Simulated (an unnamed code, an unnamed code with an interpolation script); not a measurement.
**TlGaTe2 (I4/mcm): what limits a Wannier interpolation of GW**

How do the Wannier model and the GW settings move the interpolated bands of TlGaTe2 (I4/mcm)?

Calculated with the unnamed code; maximally localised Wannier functions, LDA, plane waves, PAW; PAW set soft_1.

This is a report of a sequence of runs, with most program output left out.

### 1. The starting structure

The structure is tetragonal, space group I4/mcm (No. 140). The conventional cell has a = 8.429 Å, b = 8.429 Å, c = 6.865 Å, α = 90.00°, β = 90.00°, γ = 90.00°. Tl has 2 Tl at 3.43 Å and 8 Te at 3.57 Å nearest. Nearest to Ga lie 4 Te at 2.66 Å. Nearest to Te lie 2 Ga at 2.66 Å and 4 Tl at 3.57 Å. Farther neighbours and most contacts between anions are not listed.

The cell and positions come from the Crystallography Open Database and are kept as given unless a step says otherwise. Spin-orbit coupling is left out unless a step names it.

### 2. Wannier model on 8×8×8

Localised functions give a small Hamiltonian that interpolates between mesh points at no cost.

The input, input.yaml:

```yaml
crystal:
  lattice:
    - [-4.2145, 4.2145, 3.4325]
    - [4.2145, -4.2145, 3.4325]
    - [4.2145, 4.2145, -3.4325]
  atoms:
    - { symbol: Tl, position: [0.25, 0.25, 0.0] }
    - { symbol: Tl, position: [0.75, 0.75, 0.0] }
    - { symbol: Ga, position: [0.75, 0.25, 0.5] }
    - { symbol: Ga, position: [0.25, 0.75, 0.5] }
    - { symbol: Te, position: [0.67, 0.17, 0.84] }
    - { symbol: Te, position: [0.17, 0.33, 0.5] }
    - { symbol: Te, position: [0.33, 0.83, 0.16] }
    - { symbol: Te, position: [0.83, 0.67, 0.5] }
kpoints:
  mp_grid: { grid: [4, 4, 4] }
hamiltonian:
  xc: lda
  pseudopotentials: { kind: paw, paw: { folder: soft_1 }, xc_functional: pbe }
scf:
  occupations: { method: fixed }
  n_extra_bands: 129
output:
  wannier:
    kmesh: [8, 8, 8]
    projections:
      - { species: Ga, l: s, shell: 4 }
      - { species: Ga, l: p, shell: 4 }
      - { species: Te, l: p, shell: 5 }
      - { species: Tl, l: s, shell: 6 }
      - { species: Tl, l: p, shell: 6 }
    minimise: true
    write_hr: true
    seedname: w
    conv_tol: 1.0e-06
    max_iter: 20000
    stability_check: false
    disentanglement:
      window: [0.69, 16.18]
      frozen_window: [0.69, 11.12]
      conv_tol: 1.0e-08
```

Launch:

```
> dft run input.yaml --threads 2 --pin off --max-ram 92160MiB --backend cuda --events-out ev --progress --plain --runs-dir out --devices 1 --max-vram 13GiB
```

Run time: 70 s. Hardware: 1 × NVIDIA H100 80GB HBM3 (shared by 6 runs) with 2 threads of AMD EPYC 7R13 (Zen 3), shared host; peak memory 4.5 GiB; 90 s of CPU time.

This step gave:

| Item | Value |
| --- | --- |
| gauge-invariant spread | 88.75 Å² |
| diagonal spread | 0.04523 Å² |
| off-diagonal spread | 18.43 Å² |
| total spread | 107.2 Å² |
| least projectability | 0.2193 |
| localisation steps | 47 |
| disentanglement steps | 118 |
| r.m.s. interpolation error | 6.84e-4 eV |
| r.m.s. error near the gap | 8.86e-4 eV |

Near the gap the model misses directly solved bands by 0.9 meV r.m.s. and by 7 meV at most in the window tested. This tests the starting bands, not the corrections carried with them.

### 3. Wannier model on 4×4×4

Changes to input.yaml since step 2:

```diff
@@ -24,3 +24,3 @@
   wannier:
-    kmesh: [8, 8, 8]
+    kmesh: [4, 4, 4]
     projections:
```

Elapsed: 17 s, on 1 × NVIDIA H100 80GB HBM3 (shared by 6 runs) with 2 threads; peak memory 1.4 GiB.

This step gave:

| Quantity | Value |
| --- | --- |
| gauge-invariant spread | 76.88 Å² |
| diagonal spread | 0.04079 Å² |
| off-diagonal spread | 19.38 Å² |
| total spread | 96.30 Å² |
| least projectability | 0.2193 |
| localisation steps | 23 |
| disentanglement steps | 44 |
| r.m.s. interpolation error | 0.01031 eV |
| r.m.s. error near the gap | 0.01310 eV |

Near the gap the model misses directly solved bands by 13.1 meV r.m.s. and by 68 meV at most in the window tested. This tests the starting bands, not the corrections carried with them.

Frozen up to 3.23 eV; above it the model need not follow the bands. The electronic bands at the labelled points (eV, zero at the valence-band top; v1 is the highest filled band, c1 the lowest empty one):

| point | v4 | v3 | v2 | v1 | c1 | c2 | c3 | c4 |
| --- | --- | --- | --- | --- | --- | --- | --- | --- |
| Γ | -1.01 | -1.01 | -0.81 | -0.65 | 2.27 | 2.77 | 2.92 | 3.13 |
| halfway | -1.67 | -0.86 | -0.72 | -0.41 | 1.65 | 1.69 | 2.08 | 3.06 |
| X | -1.60 | -0.86 | -0.84 | -0.83 | 1.04 | 1.25 | 1.91 | 2.10 |
| halfway | -1.43 | -1.23 | -0.94 | -0.39 | 0.58 | 0.87 | 2.32 | 2.41 |
| M | -1.42 | -1.42 | -0.45 | 0.00 | 0.37 | 1.30 | 2.72 | 2.75 |
| halfway | -1.50 | -1.25 | -1.01 | -0.58 | 1.04 | 1.48 | 2.14 | 2.96 |
| Γ | -1.01 | -1.01 | -0.81 | -0.65 | 2.27 | 2.77 | 2.92 | 3.13 |
| halfway | -1.08 | -1.08 | -0.82 | -0.68 | 1.16 | 2.45 | 2.55 | 2.55 |
| Z | -1.27 | -1.27 | -0.48 | -0.02 | 0.35 | 1.74 | 1.87 | 2.00 |
| jump to Z0 | -1.27 | -1.27 | -0.48 | -0.02 | 0.35 | 1.74 | 1.87 | 2.00 |
| halfway | -1.40 | -1.40 | -0.46 | 0.00 | 0.34 | 1.42 | 2.37 | 2.37 |
| M | -1.42 | -1.42 | -0.45 | 0.00 | 0.37 | 1.30 | 2.72 | 2.75 |
| jump to X | -1.60 | -0.86 | -0.84 | -0.83 | 1.04 | 1.25 | 1.91 | 2.10 |
| halfway | -1.47 | -1.31 | -0.68 | -0.51 | 0.22 | 1.90 | 2.02 | 2.76 |
| P | -1.35 | -1.35 | -0.87 | -0.87 | 1.18 | 1.18 | 3.27 | 3.27 |
| halfway | -1.44 | -1.44 | -0.96 | -0.96 | 1.28 | 1.28 | 3.05 | 3.05 |
| N | -1.15 | -1.15 | -0.95 | -0.95 | 1.32 | 1.32 | 2.67 | 2.67 |
| halfway | -1.50 | -1.17 | -1.15 | -0.58 | 1.53 | 2.41 | 2.57 | 2.80 |
| Γ | -1.01 | -1.01 | -0.81 | -0.65 | 2.27 | 2.77 | 2.92 | 3.13 |

The same for Kohn-Sham, solved directly:

| point | v4 | v3 | v2 | v1 | c1 | c2 | c3 | c4 |
| --- | --- | --- | --- | --- | --- | --- | --- | --- |
| Γ | -1.01 | -1.01 | -0.81 | -0.65 | 2.27 | 2.77 | 2.92 | 3.13 |
| X | -1.60 | -0.86 | -0.84 | -0.83 | 1.04 | 1.25 | 1.91 | 2.10 |
| M | -1.42 | -1.42 | -0.45 | 0.00 | 0.37 | 1.30 | 2.72 | 2.75 |
| Γ | -1.01 | -1.01 | -0.81 | -0.65 | 2.27 | 2.77 | 2.92 | 3.13 |
| Z | -1.28 | -1.28 | -0.48 | -0.02 | 0.36 | 1.76 | 1.93 | 1.96 |
| Z0 | -1.28 | -1.28 | -0.48 | -0.02 | 0.36 | 1.76 | 1.93 | 1.96 |
| M | -1.42 | -1.42 | -0.45 | 0.00 | 0.37 | 1.30 | 2.72 | 2.75 |
| X | -1.60 | -0.86 | -0.84 | -0.83 | 1.04 | 1.25 | 1.91 | 2.10 |
| P | -1.35 | -1.35 | -0.87 | -0.87 | 1.18 | 1.18 | 3.26 | 3.26 |
| N | -1.15 | -1.15 | -0.95 | -0.95 | 1.32 | 1.32 | 2.67 | 2.67 |
| Γ | -1.01 | -1.01 | -0.81 | -0.65 | 2.27 | 2.77 | 2.92 | 3.13 |

### 4. A faulty Wannier input

Changes to input.yaml since step 3:

```diff
@@ -38,4 +38,4 @@
     disentanglement:
-      window: [0.69, 16.18]
-      frozen_window: [0.69, 11.12]
+      window: [0.69, 8.12]
+      frozen_window: [0.69, 7.92]
       conv_tol: 1.0e-08
```

Elapsed: 17 s, on 1 × NVIDIA H100 80GB HBM3 (shared by 6 runs) with 2 threads; peak memory 1.4 GiB.

The self-consistent loop converged; the step after it was not made. The program's words: output.wannier: at mesh point 0 (counted from 0) output.wannier.disentanglement.window holds 14 states for 28 functions, beside 0 of inner shells that are left out. Raise the window's top, and output.wannier.disentanglement.top_band where it is typed. No Wannier file is written

The fault put into this input: an outer window with too few states.

### 5. G0W0: 4×4×4 mesh, 1017 empty bands, screening to 150 eV, PAW set soft_1 files

G0W0 replaces the xc potential by the self-energy, built once from these orbitals. Only a window of levels is corrected, while the sums run over the empty bands that the input names.

This step: G0W0 on LDA, plane waves, PAW; PAW set soft_1.

input.yaml, the sections that differ from step 4:

```yaml
scf:
  occupations: { method: fixed }
gw:
  n_empty_bands: 1017
  ecut_chi: 150.0
  qp_bands: [v14, c7]
  screening: { model: contour_deformation }
# crystal, kpoints, hamiltonian: as in step 4
# output: removed
```

Wall time 6.3 min (1 × NVIDIA H100 80GB HBM3 (shared by 6 runs) with 2 threads); peak memory 3.4 GiB; 11 min of CPU time.

The G0W0 gap on the mesh is 0.958 eV.

### 6. G0W0: 2×2×2 mesh, 1017 empty bands, screening to 150 eV, PAW set soft_1 files

Changes to input.yaml since step 5:

```diff
@@ -15,3 +15,3 @@
 kpoints:
-  mp_grid: { grid: [4, 4, 4] }
+  mp_grid: { grid: [2, 2, 2] }
 hamiltonian:
```

The job ended after 38 s (1 × NVIDIA H100 80GB HBM3 (shared by 6 runs) with 2 threads; peak memory 2.1 GiB; 57 s of CPU time).

The G0W0 gap on the mesh is 0.955 eV.

### 7. G0W0: 4×4×4 mesh, 472 empty bands, screening to 90 eV, PAW set soft_1 files

Changes to input.yaml since step 6:

```diff
@@ -15,3 +15,3 @@
 kpoints:
-  mp_grid: { grid: [2, 2, 2] }
+  mp_grid: { grid: [4, 4, 4] }
 hamiltonian:
@@ -22,4 +22,4 @@
 gw:
-  n_empty_bands: 1017
-  ecut_chi: 150.0
+  n_empty_bands: 472
+  ecut_chi: 90
   qp_bands: [v14, c7]
```

The job ended after 2.3 min (1 × NVIDIA H100 80GB HBM3 (shared by 6 runs) with 2 threads; peak memory 2.1 GiB; 3.4 min of CPU time).

The G0W0 gap on the mesh is 0.859 eV.

### 8. G0W0: 4×4×4 mesh, 1017 empty bands, screening to 150 eV, plasmon pole, PAW set soft_1 files

Changes to input.yaml since step 7:

```diff
@@ -22,5 +22,5 @@
 gw:
-  n_empty_bands: 472
-  ecut_chi: 90
+  n_empty_bands: 1017
+  ecut_chi: 150.0
   qp_bands: [v14, c7]
-  screening: { model: contour_deformation }
+  screening: { model: godby_needs }
```

It took 12 min on 1 × NVIDIA H100 80GB HBM3 (shared by 6 runs) with 2 threads; peak memory 13 GiB; 21 min of CPU time.

The G0W0 gap on the mesh is 0.906 eV.

### 9. Interpolated results

Times are wall times on 1 × NVIDIA H100 80GB HBM3 (shared by 6 runs) with 2 threads of AMD EPYC 7R13 (Zen 3), shared host, good to a factor of about two.

| GW mesh | empty bands | cutoff (eV) | frequency | gap on mesh (eV) | gap over zone (eV) | direct gap (eV) | valence width (eV) | GW time |
| --- | --- | --- | --- | --- | --- | --- | --- | --- |
| 4×4×4 | 1017 | 150 | contour deformation | 0.958 | 0.685 | 0.860 | 7.234 | 6.3 min |
| 2×2×2 | 1017 | 150 | contour deformation | 0.955 | 0.703 | 0.915 | 7.232 | 38 s |
| 4×4×4 | 472 | 90 | contour deformation | 0.859 | 0.632 | 0.787 | 7.274 | 2.3 min |
| 4×4×4 | 1017 | 150 | plasmon pole | 0.906 | 0.662 | 0.829 | 7.395 | 12 min |

### 10. What came out

```
4×4×4 mesh, 1017 empty bands, screening to 150 eV, PAW set soft_1 files               : 0.69 eV
2×2×2 mesh, 1017 empty bands, screening to 150 eV, PAW set soft_1 files               : 0.70 eV
4×4×4 mesh, 472 empty bands, screening to 90 eV, PAW set soft_1 files                 : 0.63 eV
4×4×4 mesh, 1017 empty bands, screening to 150 eV, plasmon pole, PAW set soft_1 files : 0.66 eV
```

In words: The largest change, −0.05 eV in the gap over the zone, comes with 4×4×4 mesh, 472 empty bands, screening to 90 eV, PAW set soft_1 files. The first run is a reference, not a converged one, and where a row moves several settings no single cause can be named. Rows on another GW mesh add that mesh's corrections to the bands of the one model. Coarser Wannier mesh (4×4×4): the miss near the gap goes from under 1 (the model on 8×8×8) to 13 meV and the total spread from 107 to 96.3 Å². With 2×2×2 mesh, 1017 empty bands, screening to 150 eV, PAW set soft_1 files the gap over the zone moves by +0.02 eV and that on the mesh by −0.003 eV. With 4×4×4 mesh, 472 empty bands, screening to 90 eV, PAW set soft_1 files the gap over the zone moves by −0.05 eV and that on the mesh by −0.10 eV. With 4×4×4 mesh, 1017 empty bands, screening to 150 eV, plasmon pole, PAW set soft_1 files the gap over the zone moves by −0.02 eV and that on the mesh by −0.05 eV. Gaps over the zone and on the mesh differ where an edge lies off the mesh, or where a GW run starts from another density: the starting gap over the zone is 0.227 eV, on the GW meshes it is 0.368 eV and 0.351 eV. With atoms this heavy and so narrow a gap, spin-orbit coupling can invert the bands. These scalar-relativistic gaps are then model values, not to be set against experiment, and a spin-orbit change taken from DFT can't simply be added.

[Paths, hosts, dates, memory and timing lines, banners, echoed tables and standing remarks are left out of the program output.]

[Logs are printed without paths, hosts, clocks, repeated set-up lines and the standing remarks that a program may print on its own settings, such as how far it seeks lower states.]

[Runs of the session that timed out or met a known fault of the program may be left out.]

[Hosts, paths, dates, database ids (printed as entryN), source tags and the programs' standing remarks are cut or masked in the printed files.]
